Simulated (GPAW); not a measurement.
# Angle-resolved view of bilayer T-TiS2, part 4 of 4

How far below the vacuum do the levels of bilayer T-TiS2 lie, and where along the normal do they sit?

GPAW 26.7.0; DFT, PBEsol, PAW datasets of GPAW, plane waves, scalar-relativistic.

So far. Step 2 (The crystal that the slab is cut from): The DOS rests on a finite mesh, so a small value at the Fermi level is uncertain. Step 4 (Layer-resolved bands, DOS and potential): The largest force component on a free atom is 0.018 eV/Å, so the atoms are at rest for these settings too.

## Step 5: Other settings: PW cutoff = 700

This step: DFT, PBEsol, PAW datasets of GPAW, plane waves, scalar-relativistic; changed: PW cutoff = 700 (GPAW 26.7.0).

Some settings are changed to see whether the read-outs move.

run.py

```python
import json
import numpy as np
from ase import Atoms
from ase.parallel import paropen
from gpaw import GPAW, PW, FermiDirac, Mixer, MixerDif, setup_paths

setup_paths.insert(0, '.')
atoms = Atoms(['S', 'Ti', 'S', 'S', 'Ti', 'S'],
              cell=[[3.412, 0.0, 0.0], [-1.706, 2.954879, 0.0], [0.0, 0.0, 23.5425]],
              scaled_positions=[[0.333334, 0.666668, 0.680564], [-0.0, -0.0, 0.620872], [0.666666, 0.333332, 0.5613], [0.333334, 0.666668, 0.4387], [0.0, 0.0, 0.379128], [0.666666, 0.333332, 0.319436]],
              pbc=(True, True, True))
params = dict(mode=PW(700),
              xc='PBEsol',
              kpts={'size': (12, 12, 1), 'gamma': True},
              occupations=FermiDirac(0.02),
              nbands=-8,
              maxiter=200,
              txt='gs.txt',
              mixer=Mixer(0.05, 8, 80))
atoms.calc = calc = GPAW(**params)
atoms.get_potential_energy()
ef = calc.get_fermi_level()
nk, ns = len(calc.get_ibz_k_points()), calc.get_number_of_spins()
out = dict(free=atoms.get_potential_energy(force_consistent=True), ef=ef, nel=calc.get_number_of_electrons(), cell=atoms.cell[:], frac=atoms.get_scaled_positions(wrap=False),
           eig=[[calc.get_eigenvalues(k, s) for k in range(nk)] for s in range(ns)], forces=atoms.get_forces(apply_constraint=False))
out['v'] = calc.get_electrostatic_potential().mean(axis=(0, 1))
dos = calc.dos(shift_fermi_level=False)
e = ef + np.arange(-30, 12, 0.05)
out['e'], out['dos'] = e - ef, dos.raw_dos(e, width=0.12)
with paropen('out.json', 'w') as f:
    json.dump(out, f, default=lambda a: a.tolist())
```

Run with:

```console
$ gpaw-setup -f PBEsol S > setup.log
$ gpaw-setup -f PBEsol Ti > setup.log
$ OMP_NUM_THREADS=1 mpirun -n 4 gpaw python run.py > run.log
```

Numbers of over 12 decimals in the logs are rounded to 6 here.

The log of the run:

```text
__  _  _
 | _ |_)|_||  |
 |__||  | ||/\| - 26.7.0

units:  Angstrom and eV
cores:  4
OpenMP: True

Versions:

Paths:

Git-hashes:

OMP_NUM_THREADS: 1

Environment variables:
  GPAW_CPUPY:          False
  GPAW_DEBUG:          False
  GPAW_MPI_BACKEND:    cgpaw
  GPAW_MPI_OPTIONS:    None
  GPAW_NO_C_EXTENSION: False
  GPAW_NO_GPU_MPI:     False
  GPAW_TRACE:          False
  GPAW_USE_GPUS:       False

Input parameters:
  mode=PW(ecut=700.0),
  kpts=MonkhorstPack(size=(12, 12, 1), gamma=True),
  maxiter=200,
  mixer=Pulay(name='pulay', nmaxold=8, beta=0.05, weight=80, sigma=0.015, g_ss=None),
  nbands=-8,
  occupations=Occupations(name='fermi-dirac', width=0.02, fixmagmom=False),
  xc=XC(name='PBEsol')

Diagonalizing LCAO Hamiltonian
Converting LCAO to pw mode

         S

       Ti
            S

         S

       Ti
            S

Atoms  # Å, Bohr magnetons
|   | symbol |        x |        y |         z |    initial magnetic moments |
|---|--------|----------|----------|-----------|-----------------------------|
| 0 |      S | 0.000000 | 1.969923 | 16.022178 | ( 0.0000,  0.0000,  0.0000) |
| 1 |     Ti | 0.000000 | 0.000000 | 14.616879 | ( 0.0000,  0.0000,  0.0000) |
| 2 |      S | 1.706000 | 0.984956 | 13.214405 | ( 0.0000,  0.0000,  0.0000) |
| 3 |      S | 0.000000 | 1.969923 | 10.328095 | ( 0.0000,  0.0000,  0.0000) |
| 4 |     Ti | 0.000000 | 0.000000 |  8.925621 | ( 0.0000,  0.0000,  0.0000) |
| 5 |      S | 1.706000 | 0.984956 |  7.520322 | ( 0.0000,  0.0000,  0.0000) |

Unit cell  # Å
| periodic |         x |        y |         z |   lengths |     angles |
|----------|-----------|----------|-----------|-----------|------------|
|      yes |  3.412000 | 0.000000 |  0.000000 |  3.412000 |  90.000000 |
|      yes | -1.706000 | 2.954879 |  0.000000 |  3.412000 |  90.000000 |
|      yes |  0.000000 | 0.000000 | 23.542500 | 23.542500 | 119.999997 |

Number of symmetries: 4
Symmetry operations  # r_c * U_cc + t_c -> r_c
|   | kind |            matrix            |
|---|------|------------------------------|
| 0 |  E   |  1, 0, 0,  0, 1, 0,  0, 0, 1 |
| 1 |  C2  |  1, 0, 0, -1,-1, 0,  0, 0,-1 |
| 2 |  σ   | -1, 0, 0,  1, 1, 0,  0, 0, 1 |
| 3 |  i   | -1, 0, 0,  0,-1, 0,  0, 0,-1 |

BZ-sampling:
  Number of BZ points: 144
  Number of IBZ points: 43

  Monkhorst-Pack size: [12, 12, 1]
  Monkhorst-Pack shift: [0.041667, 0.041667, 0.0]

K-points  # in reciprocal-cell coordinates
|     |                                coordinates |     weight |
|-----|--------------------------------------------|------------|
|   0 | ( -0.00000000,  -0.00000000,   0.00000000) | 0.00694444 |
|   1 | ( -0.00000000,   0.08333333,   0.00000000) | 0.01388889 |
|   2 | ( -0.00000000,   0.16666667,   0.00000000) | 0.01388889 |
|   3 | ( -0.00000000,   0.25000000,   0.00000000) | 0.01388889 |
|   4 | ( -0.00000000,   0.33333333,   0.00000000) | 0.01388889 |
|   5 | ( -0.00000000,   0.41666667,   0.00000000) | 0.01388889 |
|   6 | ( -0.00000000,   0.50000000,   0.00000000) | 0.00694444 |
|   7 | (  0.08333333,  -0.00000000,   0.00000000) | 0.02777778 |
|   8 | (  0.08333333,   0.08333333,   0.00000000) | 0.02777778 |
|   9 | (  0.08333333,   0.16666667,   0.00000000) | 0.02777778 |
| ... |                                            |            |
|  42 | (  0.50000000,   0.50000000,   0.00000000) | 0.01388889 |

Plane wave coefficients: 10091
Cutoff: 700.0 eV

Spin-components: 1 (collinear spins)
Bands:           32
Projectors:      32
Spin-degeneracy: 2
Datatype:        complex128

  Storage: CPU
  Wave functions: 222_163_456 bytes (55_540_864 per core)
  Projectors: 180_507_808 bytes (45_126_952 per core)

Parallelization:
  kpt:    4
  domain: 1
  band:   1

Density:
  Valence electrons: 48.0
  Components: 1
  Grid points: [ 21  21 144]
  Charge: 0.0  # |e|

Potential:
  Grid points: [ 21  21 144]

species:
  S:
    name:    Sulfur
    Z:       16.0
    valence: 6
    core:    10
    charge:  0.0  # [|e|]
    compensation charges:
      type: gauss
      rc: 0.24  # [Å]
      lmax: 2
    cutoffs:
      filter: 1.77  # [Å]
      core: 1.66  # [Å]
    projectors
    | kind |    occ | energy [eV] | rcut [Å] |
    |------|--------|-------------|----------|
    |   3s |  2.000 |     -17.192 |    0.974 |
    |   3p |  4.000 |      -6.978 |    0.979 |
    |    s |        |      10.020 |    0.974 |
    |    p |        |      20.234 |    0.979 |
    |    d |        |       0.000 |    0.900 |

    Using partial waves for S as LCAO basis

  Ti:
    name:    Titanium
    Z:       22.0
    valence: 12
    core:    10
    charge:  0.0  # [|e|]
    compensation charges:
      type: gauss
      rc: 0.38  # [Å]
      lmax: 2
    cutoffs:
      filter: 2.23  # [Å]
      core: 1.02  # [Å]
    projectors
    | kind |    occ | energy [eV] | rcut [Å] |
    |------|--------|-------------|----------|
    |   3s |  2.000 |     -62.441 |    1.270 |
    |   4s |  2.000 |      -4.477 |    1.270 |
    |   3p |  6.000 |     -38.776 |    1.058 |
    |   4p |  0.000 |      -1.449 |    1.058 |
    |   3d |  2.000 |      -4.275 |    1.058 |
    |    d |        |      22.937 |    1.058 |

    Using partial waves for Ti as LCAO basis

Reference energy: -89756.292615  # eV

eigensolver:
  PPCG
  Converge bands: occupied
  niter=2

density mixing:
  Pulay-Mixer
  Linear mixing parameters: 0.05
  Old densities: 8
  Fourier metric: weight=80, sigma=0.015

occupation numbers:
  Fermi-Dirac:
    width: 0.0200  # eV

poisson solver:
  ecut: 5600.0  # eV

xc functional:
  name: PBEsol with 2 nearest neighbor stencil

Initialization done in: 5.113 s

convergence criteria:
- Maximum [total energy] change in last 3 cyles: 0.0005 eV / valence electron
- Maximum integral of absolute [dens]ity change: 0.0001 electrons / valence electron
- Maximum integral of absolute [eigenst]ate change: 4e-08 eV^2 / valence electron
maximum number of iterations: 200

SCF iterations
|iter     |     time |      energy | eigst |  dens |
|---------|----------|-------------|-------|-------|
|iter:   1|       0s |  -41.399245 | +0.26 |       |
|iter:   2|       4s |  -40.943623 | -1.41 | -1.05 |
|iter:   3|       8s |  -40.047501 | -0.73 | -1.12 |
|iter:   4|      12s |  -40.016104 | -1.66 | -1.36 |
|iter:   5|      17s |  -39.836407 | -1.22 | -1.37 |
|iter:   6|      21s |  -39.870083 | -1.63 | -1.67 |
|iter:   7|      25s |  -39.828966 | -2.62 | -1.62 |
|iter:   8|      30s |  -39.816671 | -2.32 | -2.00 |
|iter:   9|      34s |  -39.816552c| -4.09 | -2.74 |
|iter:  10|      38s |  -39.816951c| -4.20 | -2.79 |
|iter:  11|      43s |  -39.816436c| -4.01 | -2.77 |
|iter:  12|      47s |  -39.816397c| -5.13 | -3.29 |
|iter:  13|      51s |  -39.816406c| -5.96 | -3.53 |
|iter:  14|      55s |  -39.816389c| -5.62 | -3.52 |
|iter:  15|      60s |  -39.816390c| -6.79 | -4.20c|
|iter:  16|      64s |  -39.816390c| -7.36 | -4.20c|
|iter:  17|      68s |  -39.816389c| -7.31 | -4.46c|
|iter:  18|      72s |  -39.816390c| -7.71c| -4.69c|

Converged in 18 steps
SCF loop duration: 76.716 s (4.262 s/step)
Energy contributions relative to reference atoms: (reference = -89756.292615)

Energy contributions:
  Kinetic:          35.393146
  Coulomb:         -41.385502
  Zero:              0.624147
  External:          0.000000
  Xc:              -34.447447
  Entropy:          -0.001466
  Spinorbit:         0.000000
  ----------------------------
  Free energy:     -39.817123
  Extrapolated:    -39.816390

dipole moment: (-10.944882, -18.957093, 0.000010)  # |e|*Ang

Fermi level: -0.209
Eigenvalues  # (at kpt = [-0.000, -0.000, 0.000])
| band index |      eig [eV] | occ [0-2] |
|------------|---------------|-----------|
|          0 |       -57.617 |     2.000 |
|        ... |               |           |
|         14 |        -3.057 |     2.000 |
|         15 |        -3.057 |     2.000 |
|         16 |        -3.036 |     2.000 |
|         17 |        -3.036 |     2.000 |
|         18 |        -2.077 |     2.000 |
|         19 |        -0.940 |     2.000 |
|         20 |        -0.256 |     1.827 |
|         21 |        -0.256 |     1.827 |
|         22 |        -0.174 |     0.297 |
|         23 |        -0.174 |     0.297 |
|         24 |         0.207 |     0.000 |
|         25 |         0.207 |     0.000 |
|         26 |         0.216 |     0.000 |
|         27 |         0.216 |     0.000 |
|         28 |         0.814 |     0.000 |
|         29 |         1.161 |     0.000 |
|        ... |               |           |
|         31 |         3.415 |     0.000 |

No gap
No difference between direct/indirect transitions

Forces  # eV/Ang
|       x |        y |        z |
|---------|----------|----------|
| 0.00000 | -0.00000 | -0.03335 |  # S    0
| 0.00000 | -0.00000 |  0.00963 |  # Ti   1
| 0.00000 |  0.00000 |  0.00633 |  # S    2
| 0.00000 | -0.00000 | -0.00633 |  # S    3
| 0.00000 |  0.00000 | -0.00963 |  # Ti   4
| 0.00000 |  0.00000 |  0.03335 |  # S    5

Force computation time: 0.464  # s
```

Run time: 84 s. Hardware: 4 MPI ranks of Intel Xeon Platinum 8488C (Sapphire Rapids), shared host; 5.6 min of CPU time.

Numbers from this step:

* free energy: -39.82 eV
* Fermi energy: -0.2088 eV
* work function, upper face: 5.826 eV
* work function, lower face: 5.826 eV
* DOS at the Fermi level: 0.918 states/eV/cell

The DOS has structure finer than the step of the table below, so its rows give means over 0.5 eV, whole bins alone (the curve runs from -14.9 to 2.45 eV). Peaks (eV: height): -11.95: 13.7, -3.95: 7.04, -2.75: 16.6, -1.45: 6.39, 0.65: 5.96, 1.55: 12.9.

DOS against E, zero at the Fermi level; means over each step:

| E (eV) | DOS (states/eV/cell) |
| --- | --- |
| -14.5 | 0 |
| -14.0 | 0.0234 |
| -13.5 | 0.899 |
| -13.0 | 1.55 |
| -12.5 | 3.21 |
| -12.0 | 9.95 |
| -11.5 | 0.369 |
| -11.0 | 0 |
| -10.5 | 0 |
| -10.0 | 0 |
| -9.5 | 0 |
| -9.0 | 0 |
| -8.5 | 0 |
| -8.0 | 0 |
| -7.5 | 0 |
| -7.0 | 0 |
| -6.5 | 0 |
| -6.0 | 0 |
| -5.5 | 0.346 |
| -5.0 | 2.56 |
| -4.5 | 5.14 |
| -4.0 | 6.02 |
| -3.5 | 3.57 |
| -3.0 | 8.75 |
| -2.5 | 7.27 |
| -2.0 | 4.58 |
| -1.5 | 5.59 |
| -1.0 | 2.66 |
| -0.5 | 1.39 |
| 0.0 | 1.03 |
| 0.5 | 4.76 |
| 1.0 | 3.85 |
| 1.5 | 10.3 |
| 2.0 | 4.17 |

Side by side:

| quantity | this run | base run | difference |
| --- | --- | --- | --- |
| work function, upper face (eV) | 5.8256 | 5.8265 | -9.0e-4 |
| work function, lower face (eV) | 5.8256 | 5.8265 | -9.0e-4 |
| DOS at the Fermi level (states/eV/cell) | 0.918 | 0.915 | 0.00300 |

The work function move by 0.00 eV at most against the base run, so this change doesn't matter for them.

## Step 6: Summary of results

```yaml
work_function: 5.83 eV
```

In words: The Fermi level of bilayer T-TiS2 lies 5.83 eV below the vacuum. The run has no spin polarisation and ends without a clear gap; magnetic or distorted states weren't searched for. The k-mesh is coarse for a metal, so the DOS at the Fermi level and fine peaks carry mesh artefacts. The in-plane lattice is the parent's, not this functional's own. Small or evenly spaced maxima in the DOS and spectra can be ripples of the k-mesh.

[Logs are printed without paths, hosts, clocks, repeated set-up lines and the standing remarks that a program may print on its own settings, such as how far it seeks lower states.]

[Hosts, paths, dates, database ids (printed as entryN), source tags and the programs' standing remarks are cut or masked in the printed files.]

[Maps of the electrostatic potential energy from the unnamed code leave out the sawtooth potential of an applied field or a dipole correction, so their vacuum need not be flat; work functions include it.]
